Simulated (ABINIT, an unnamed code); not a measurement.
# TlBr (Pm-3m): Bethe-Salpeter spectra with ABINIT, part 2 of 2

Wanted: excitons and ε₂ of TlBr (Pm-3m), with cost.

ABINIT 10.8.3.22 (patched build) and the unnamed code; PBE and many-body steps on it, plane waves. Known limits of the many-body steps: not at the basis limit; exchange with frozen shells missing; no spin-orbit coupling; coarse k mesh; bindings not settled in the k mesh.

So far. Step 9 (Dielectric constant by perturbation theory): The field response gives a mean ε∞ of 6.04, which the model screening below takes as its input. Step 11 (Empty states on the mesh, 4×4×4 mesh, 24 bands): On this mesh the gap is 2.385 eV.

**13. Empty states on the mesh, 4×4×4 mesh, 24 bands**

This step: DFT, PBE, plane waves, norm-conserving pseudopotentials.

File run.abi:

```
acell 3*1.0 Angstrom
rprim 
  3.980000000000 0.000000000000 0.000000000000
  0.000000000000 3.980000000000 0.000000000000
  0.000000000000 0.000000000000 3.980000000000
ntypat 2
znucl 81 35
natom 2
typat 1 2
xred 
  0.000000000000 0.000000000000 0.000000000000
  0.500000000000 0.500000000000 0.500000000000
pp_dirpath "pseudos"
pseudos "Tl.upf, Br.upf"
ecut 27
ngkpt 4 4 4
nshiftk 1
shiftk 0.11 0.21 0.31
kptopt 3
chksymbreak 0
iscf -2
irdden 1
istwfk *1
nband 24
nbdbuf 4
tolwfr 1e-09
nstep 60
prtvol 0
indata_prefix "in"
outdata_prefix "out"
tmpdata_prefix "tmp"
```

Run with:

```
$ abinit run.abi > log
```

This step gave:

```yaml
gap: 2.385 eV
k_of_the_valence_top: 0.0275, -0.4475, 0.0775
k_of_the_conduction_bottom: -0.4725, 0.0525, 0.0775
least_direct_gap: 2.392 eV
k_points_computed: 64
lowest_point_of_the_top_converged_band_above_the_valence_top: 14.22 eV
```

On this mesh the gap is 2.385 eV.

**14. Denser, shifted k mesh (4×4×4)**

This step: Bethe-Salpeter equation on PBE with a scissors shift, plane waves, norm-conserving pseudopotentials.

Edit run.abi of step 13 so:

```diff
@@ -20,10 +20,23 @@
 chksymbreak 0
-iscf -2
+istwfk *1
+occopt 1
+irdwfk 1
+optdriver 99
+bs_calctype 1
+mbpt_sciss 0.407 eV
+bs_loband 7
+nband 13
+bs_exchange_term 1
+bs_coulomb_term 21
+bs_coupling 0
+bs_algorithm 2
+bs_freq_mesh 0 9 0.05 eV
+zcut 0.15 eV
+ecuteps 3
+ecutwfn 13.5
+inclvkb 2
+mdf_epsinf 6.04
 irdden 1
-istwfk *1
-nband 24
-nbdbuf 4
-tolwfr 1e-09
-nstep 60
-prtvol 0
+bs_haydock_niter 300
+bs_haydock_tol -0.02 0
 indata_prefix "in"
```

Run with:

```
$ abinit run.abi > log
```

This step gave:

* direct gap of the transition levels: 2.799 eV
* transitions in the window: 768
* Coulomb term of one mesh cell: 0.4255 eV

**15. Two recursion steps**

Edit run.abi of step 14 so:

```diff
@@ -15,6 +15,6 @@
 ecut 27
-ngkpt 4 4 4
+ngkpt 2 2 2
 nshiftk 1
-shiftk 0.11 0.21 0.31
-kptopt 3
+shiftk 0 0 0
+kptopt 1
 chksymbreak 0
@@ -26,17 +26,15 @@
 mbpt_sciss 0.407 eV
-bs_loband 7
+bs_loband 8
 nband 13
 bs_exchange_term 1
-bs_coulomb_term 21
+bs_coulomb_term 11
 bs_coupling 0
 bs_algorithm 2
-bs_freq_mesh 0 9 0.05 eV
+bs_freq_mesh 0 5 0.05 eV
 zcut 0.15 eV
-ecuteps 3
+ecuteps 3.6
 ecutwfn 13.5
 inclvkb 2
-mdf_epsinf 6.04
-irdden 1
-bs_haydock_niter 300
-bs_haydock_tol -0.02 0
+irdscr 1
+bs_haydock_niter 2
 indata_prefix "in"
```

Run with:

```
$ abinit run.abi > log
```

The run ended normally, though the input holds a fault or crude settings.

The fault put into this input: two recursion steps.

**16. The runs together**

| run | mesh | transitions | broadening (eV) | direct gap (eV) | lowest state (eV) | binding (eV) | mesh cell's term (eV) | tallest peak (eV) | height |
| --- | --- | --- | --- | --- | --- | --- | --- | --- | --- |
| excitons | 2×2×2 | 96 | 0.15 | 2.270 | 2.113 | 0.157 | 0.322 | 2.10 | 61.6 |
| triplet (no exchange term) | 2×2×2 | 96 | 0.15 | 2.270 | 1.953 | 0.317 | 0.322 | - | - |
| beyond Tamm-Dancoff | 2×2×2 | 96 | 0.15 | 2.270 | 2.100 | 0.170 | 0.322 | 2.10 | 58.2 |
| RPA with local fields (no direct term) | 2×2×2 | 96 | 0.15 | 2.270 | - | - | - | 3.15 | 53.8 |
| model screening | 2×2×2 | 96 | 0.15 | 2.270 | - | - | 0.851 | 1.65 | 51.1 |
| denser, shifted k mesh (4×4×4) | 4×4×4 | 768 | 0.15 | 2.799 | - | - | 0.426 | 4.40 | 11.9 |
| denser, shifted k mesh (4×4×4) | 4×4×4 | 768 | 0.15 | 2.799 | - | - | 0.426 | 4.40 | 11.9 |

**17. What came out**

| Property | Result |
| --- | --- |
| excitons | lowest state 2.113 eV (not settled in the k mesh) |
| triplet (no exchange term) | lowest state 1.953 eV (not settled in the k mesh) |
| beyond Tamm-Dancoff | lowest state 2.100 eV (not settled in the k mesh) |
| RPA with local fields (no direct term) | tallest peak 3.1 eV |
| model screening | tallest peak 1.6 eV |
| denser, shifted k mesh (4×4×4) | tallest peak 4.4 eV |
| denser, shifted k mesh (4×4×4) | tallest peak 4.4 eV |

In words: On the 2×2×2 mesh the lowest exciton lies at 2.113 eV, 0.157 eV below the direct gap; one cell of the mesh carries a screened Coulomb term of 0.32 eV, so this binding is not shown settled. Triplet (no exchange term), against «excitons (2×2×2)»: the lowest state moves by −0.160 eV (keys changed: bs_exchange_term and bs_freq_mesh). Triplets are dark. Beyond Tamm-Dancoff, against «excitons (2×2×2)»: the lowest state moves by −0.013 eV (keys changed: bs_coupling and bs_freq_mesh). RPA with local fields (no direct term), against «excitons (2×2×2)»: the tallest peak goes from 2.10 eV to 3.15 eV (keys changed: bs_coulomb_term, bs_algorithm, bs_haydock_niter and bs_haydock_tol). Model screening, against «excitons (2×2×2)»: the tallest peak goes from 2.10 eV to 1.65 eV (keys changed: bs_coulomb_term, bs_algorithm, irdscr, mdf_epsinf, irdden, bs_haydock_niter and bs_haydock_tol). Denser, shifted k mesh (4×4×4), against «model screening (2×2×2)»: the tallest peak goes from 1.65 eV to 4.40 eV (keys changed: ngkpt, shiftk, kptopt, bs_freq_mesh and ecuteps). Denser, shifted k mesh (4×4×4), against «denser, shifted k mesh (4×4×4)»: the tallest peak stays. For «beyond Tamm-Dancoff» the program prints the energy to 0.01 eV alone, so further digits and smaller shifts mean nothing. A rigid shift treats all transitions alike. In the G0W0 table the openings from the upper filled bands to the empty bands at the same k run from +0.38 to +0.84 eV (median +0.66), where the shift is +0.41 eV, so peaks stand off by such differences. Lines within a few meV of each other can be one level split by numerical noise, or distinct levels. Screening is static and electronic alone, and only transitions inside the band window count. The 2×2×2 mesh is coarse for this cell, which bears on the long-range parts of exchange and screening. Where an edge is built on 6p states of lead, bismuth or thallium, scalar-relativistic gaps usually stand too wide, by a few tenths to over one eV. The norm-conserving file of at least one element keeps a d shell over frozen s and p shells of the same row. Exchange with those shells is missing from the self-energy, an error of 0.3 to 0.9 eV in cases checked, whose sign depends on which edge lies on those atoms. The many-body steps are scalar-relativistic: spin-orbit coupling is not in them.

[Paths, hosts, dates, memory and timing lines, banners, echoed tables and standing remarks are left out of the program output.]

[Logs are printed without paths, hosts, clocks, repeated set-up lines and the standing remarks that a program may print on its own settings, such as how far it seeks lower states.]

[Runs of the session that timed out or met a known fault of the program may be left out.]

[Hosts, paths, dates, database ids (printed as entryN), source tags and the programs' standing remarks are cut or masked in the printed files.]

[G0W0 gaps are taken among the corrected bands and points alone; a level outside them can change the order at an edge.]

[Where the unnamed code stands beside ABINIT at settings called matched, ABINIT's density can come from a denser mesh and the files from another edition; pairs whose starting gaps differed by over 0.03 eV were left out, so agreement reads better than it is.]
